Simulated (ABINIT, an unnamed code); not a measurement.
# HCl (Imm2): G0W0 on several meshes in ABINIT, part 2 of 2

How does the mesh move the gap of HCl (Imm2)?

ABINIT 10.8.3; LDA and many-body steps on it, plane waves. Known limits of the many-body steps: not at the basis limit; coarse k mesh.

So far. Step 4 (4×4×4): The gap on the mesh goes from 4.80 eV to 9.11 eV, a correction of +4.31 eV. Step 5 (Empty states on the mesh, 6×6×6 mesh, 74 bands): On this mesh the gap is 4.804 eV.

## 6. Screening, 6×6×6 mesh, 68 bands, screening to 141.5 eV

This step: RPA screening on LDA, plane waves, norm-conserving pseudopotentials.

run.abi reads:

```
acell 3*1.0 Angstrom
rprim 
  -2.125369000000 2.874181000000 2.171904000000
  2.125369000000 -2.874181000000 2.171904000000
  2.125369000000 2.874181000000 -2.171904000000
ntypat 2
znucl 1 17
natom 2
typat 1 2
xred 
  0.686524000000 0.686524000000 0.000000000000
  0.981476000000 0.981476000000 0.000000000000
pp_dirpath "pseudos"
pseudos "H.upf, Cl.upf"
ecut 31
ngkpt 6 6 6
nshiftk 1
shiftk 0 0 0
kptopt 1
chksymbreak 0
istwfk *1
occopt 1
irdwfk 1
optdriver 3
nband 68
ecuteps 5.2
inclvkb 2
awtr 1
symchi 1
indata_prefix "in"
outdata_prefix "out"
tmpdata_prefix "tmp"
```

The run is started by

```bash
> OMP_NUM_THREADS=1 mpirun -n 4 abinit run.abi > log
```

Numbers of over 12 decimals in the logs are rounded to 6 here.

Output:

```text
.Version 10.8.3 of ABINIT. v10.8.2 released Aug 2026.

 Symmetries : space group Im m 2 (# 44); Bravais oI (body-center ortho.)
[... echo of the input left out ...]
== DATASET  1 ==================================================================
-   mpi_nproc: 4, omp_nthreads: 1 (-1 if OMP is not activated)

--- !DatasetInfo
iteration_state: {dtset: 1, }
dimensions: {natom: 2, nkpt: 46, mband: 68, nsppol: 1, nspinor: 1, nspden: 1, mpw: 2974, }
cutoff_energies: {ecut:  31.0, pawecutdg:  -1.0, }
electrons: {nelect:   8.00000000E+00, charge:   0.00000000E+00, occopt:   1.00000000E+00, tsmear:   1.00000000E-02, }

 SCREENING: Calculation of the susceptibility and dielectric matrices

 Based on a program developped by R.W. Godby, V. Olevano, G. Onida, and L. Reining.
 Incorporated in ABINIT by V. Olevano, G.-M. Rignanese, and M. Torrent.
.Using double precision arithmetic ; gwpc =  8

[... cell and pseudopotentials left out ...]
--------------------------------------------------------------------------------

 ==== K-mesh for the wavefunctions ====
 Number of points in the irreducible wedge :    46
[... list of points left out ...]
 Together with  4 symmetry operations and time-reversal symmetry
 yields   216 points in the full Brillouin Zone.

 ==== Q-mesh for the screening function ====
 Number of points in the irreducible wedge :    46
[... list of points left out ...]
 Together with  4 symmetry operations and time-reversal symmetry
 yields   216 points in the full Brillouin Zone.

 setmesh: FFT mesh size selected  =    24x   24x   24
          total number of points  =        13824

 vcoul_init : cutoff-mode = AUXILIARY_FUNCTION
 q-points for optical limit:   1
     1)      0.000010    0.000020    0.000030

- screening: taking advantage of time-reversal symmetry
- Maximum band index for partially occupied states nbvw = 4
- Remaining bands to be divided among processors   nbcw = 64
- Number of bands treated by each node ~16

 Number of electrons calculated from density =    8.0000; Expected =    8.0000
 average of density, n =  0.022338
 r_s =    2.2027
 omega_plasma =   14.4171 [eV]

 calculating chi0 at frequencies [eV] :
  1    0.000000E+00    0.000000E+00
  2    0.000000E+00    1.441709E+01

--------------------------------------------------------------------------------
  q-point number  1        q = ( 0.000000, 0.000000, 0.000000) [r.l.u.]
--------------------------------------------------------------------------------
[... chi0 elements left out ...]
 For q-point:  0.000010 0.000020 0.000030
  dielectric constant =   1.7771
  dielectric constant without local fields =   2.1091

  Average fulfillment of the sum rule on Im[epsilon] for q-point    1 :     70.78  [%]
[... wings left out ...]
  q-point number  2        q = ( 0.166667, 0.000000, 0.000000) [r.l.u.]
--------------------------------------------------------------------------------
[... chi0 elements left out ...]
  Average fulfillment of the sum rule on Im[epsilon] for q-point    2 :     83.03  [%]

 [... 44 further q-points ...]
```

This step gave:

```yaml
eps_infinity_with_local_fields_on_this_mesh_along_the_program_s_q_direction: 1.777
the_same_without_local_fields: 2.109
plasma_frequency: 14.42 eV
plane_waves_in_the_screening_matrix: 189
```

## 7. 6×6×6

This step: G0W0 on LDA, plane waves, norm-conserving pseudopotentials.

Edit run.abi of step 6 so:

```diff
@@ -23,8 +23,15 @@
 irdwfk 1
-optdriver 3
+optdriver 4
 nband 68
+gwcalctyp 0
+ecutsigx 31
+symsigma 1
+nkptgw 1
+kptgw 
+  0.0000000000 0.0000000000 0.0000000000
+bdgw 
+  3 6
 ecuteps 5.2
-inclvkb 2
-awtr 1
-symchi 1
+irdscr 1
+ppmodel 1
 indata_prefix "in"
```

Output:

```text
.Version 10.8.3 of ABINIT. v10.8.2 released Aug 2026.

 Symmetries : space group Im m 2 (# 44); Bravais oI (body-center ortho.)
[... echo of the input left out ...]
== DATASET  1 ==================================================================
-   mpi_nproc: 4, omp_nthreads: 1 (-1 if OMP is not activated)

--- !DatasetInfo
iteration_state: {dtset: 1, }
dimensions: {natom: 2, nkpt: 46, mband: 68, nsppol: 1, nspinor: 1, nspden: 1, mpw: 2974, }
cutoff_energies: {ecut:  31.0, pawecutdg:  -1.0, }
electrons: {nelect:   8.00000000E+00, charge:   0.00000000E+00, occopt:   1.00000000E+00, tsmear:   1.00000000E-02, }

 SIGMA: Calculation of the GW corrections

 Based on a program developped by R.W. Godby, V. Olevano, G. Onida, and L. Reining.
 Incorporated in ABINIT by V. Olevano, G.-M. Rignanese, and M. Torrent.
.Using double precision arithmetic ; gwpc =  8

[... cell and pseudopotentials left out ...]
--------------------------------------------------------------------------------

 ==== K-mesh for the wavefunctions ====
 Number of points in the irreducible wedge :    46
[... list of points left out ...]
 Together with  4 symmetry operations and time-reversal symmetry
 yields   216 points in the full Brillouin Zone.

 ==== Q-mesh for screening function ====
 Number of points in the irreducible wedge :    46
[... list of points left out ...]
 Together with  4 symmetry operations and time-reversal symmetry
 yields   216 points in the full Brillouin Zone.

 vcoul_init : cutoff-mode = AUXILIARY_FUNCTION
 q-points for optical limit:   1
     1)      0.000010    0.000020    0.000030
 setmesh: FFT mesh size selected  =    45x   45x   45
          total number of points  =        91125

 Number of electrons calculated from density =    8.0000; Expected =    8.0000
[...]
number of k-points in IBZ                          46
 number of q-points in IBZ                          46
 number of symmetry operations                       4
 number of k-points in BZ                          216
 number of q-points in BZ                          216
 number of frequencies for dSigma/dE                 9
 frequency step for dSigma/dE [eV]                0.25
 number of omega for Sigma on real axis              0
 max omega for Sigma on real axis  [eV]           0.00
 zcut for avoiding poles [eV]                     0.10

 EPSILON^-1 parameters (SCR file):
 dimension of the eps^-1 matrix on file            189
 dimension of the eps^-1 matrix used               189
 number of plane-waves for wavefunctions          2929
 number of bands                                    68
 number of q-points in IBZ                          46
 number of frequencies                               2
 number of real frequencies                          1
 number of imag frequencies                          1

 matrix elements of self-energy operator (all in [eV])

 Perturbative Calculation

--- !SelfEnergy_ee
iteration_state: {dtset: 1, }
kpoint     : [   0.000,    0.000,    0.000, ]
spin       : 1
KS_gap     :    4.804
QP_gap     :    9.137
Delta_QP_KS:    4.333
data: !SigmaeeData |
     Band     E0 <VxcDFT>   SigX SigC(E0)      Z dSigC/dE  Sig(E)    E-E0       E
        3  -4.126 -14.190 -19.097   1.699   0.822  -0.217 -16.826  -2.636  -6.762
        4  -4.116 -14.184 -19.107   1.697   0.822  -0.217 -16.835  -2.651  -6.768
        5   0.687  -7.481  -3.266  -2.299   0.878  -0.139  -5.800   1.681   2.369
        6   4.450  -9.304  -4.347  -2.407   0.864  -0.157  -7.100   2.204   6.654

== END DATASET(S) ==============================================================
================================================================================

 -outvars: echo values of variables after computation  --------
           etotal      0.0000000000E+00
            nband          68
             nkpt          46
          spgroup          44
 [... the other variables as echoed above ...]

 Calculation completed.
```

Numbers from this step:

* G0W0 gap on the points computed: 9.131 eV
* starting gap on the mesh: 4.804 eV
* k of the valence top: 0, 0, 0
* k of the conduction bottom: 0, 0, 0
* Z at the valence top: 0.822
* Z at the conduction bottom: 0.878
* least direct G0W0 gap on the computed points: 9.131 eV

Against G0W0 in ABINIT (4×4×4 mesh, 68 bands, screening to 141.5 eV, Godby-Needs plasmon pole), the gap moves by +0.020 eV.

## 8. Side by side

| run | mesh | bands | screening cutoff (eV) | DFT gap (eV) | gap on the mesh (eV) | direct (eV) | ε∞ used |
| --- | --- | --- | --- | --- | --- | --- | --- |
| 4×4×4 | 4×4×4 | 68 | 141.5 | 4.804 | 9.111 | 9.111 | 1.78 |
| 6×6×6 | 6×6×6 | 68 | 141.5 | 4.804 | 9.131 | 9.131 | 1.78 |

## 9. Summary of results

| Quantity | Value |
| --- | --- |
| 4×4×4 | 9.111 eV |
| 6×6×6 | 9.131 eV |
| known limits | not at the basis limit; coarse k mesh |

In words: 6×6×6: +0.020 eV against 4×4×4. Bands and cutoff are finite, so the gap is not at the basis limit. The miss can reach some tenths of an eV and take either sign; the mesh is an error of its own. In the G0W0 runs levels were corrected at 1 k point alone, so a gap called «on the mesh» is the least over those, and an edge elsewhere would be missed. The 4×4×4 mesh is coarse for this cell, which bears on the long-range parts of exchange and screening.

[Paths, hosts, dates, memory and timing lines, banners, echoed tables and standing remarks are left out of the program output.]

[Logs are printed without paths, hosts, clocks, repeated set-up lines and the standing remarks that a program may print on its own settings, such as how far it seeks lower states.]

[Runs of the session that timed out or met a known fault of the program may be left out.]

[Hosts, paths, dates, database ids (printed as entryN), source tags and the programs' standing remarks are cut or masked in the printed files.]

[G0W0 gaps are taken among the corrected bands and points alone; a level outside them can change the order at an edge.]

[Where the unnamed code stands beside ABINIT at settings called matched, ABINIT's density can come from a denser mesh and the files from another edition; pairs whose starting gaps differed by over 0.03 eV were left out, so agreement reads better than it is.]
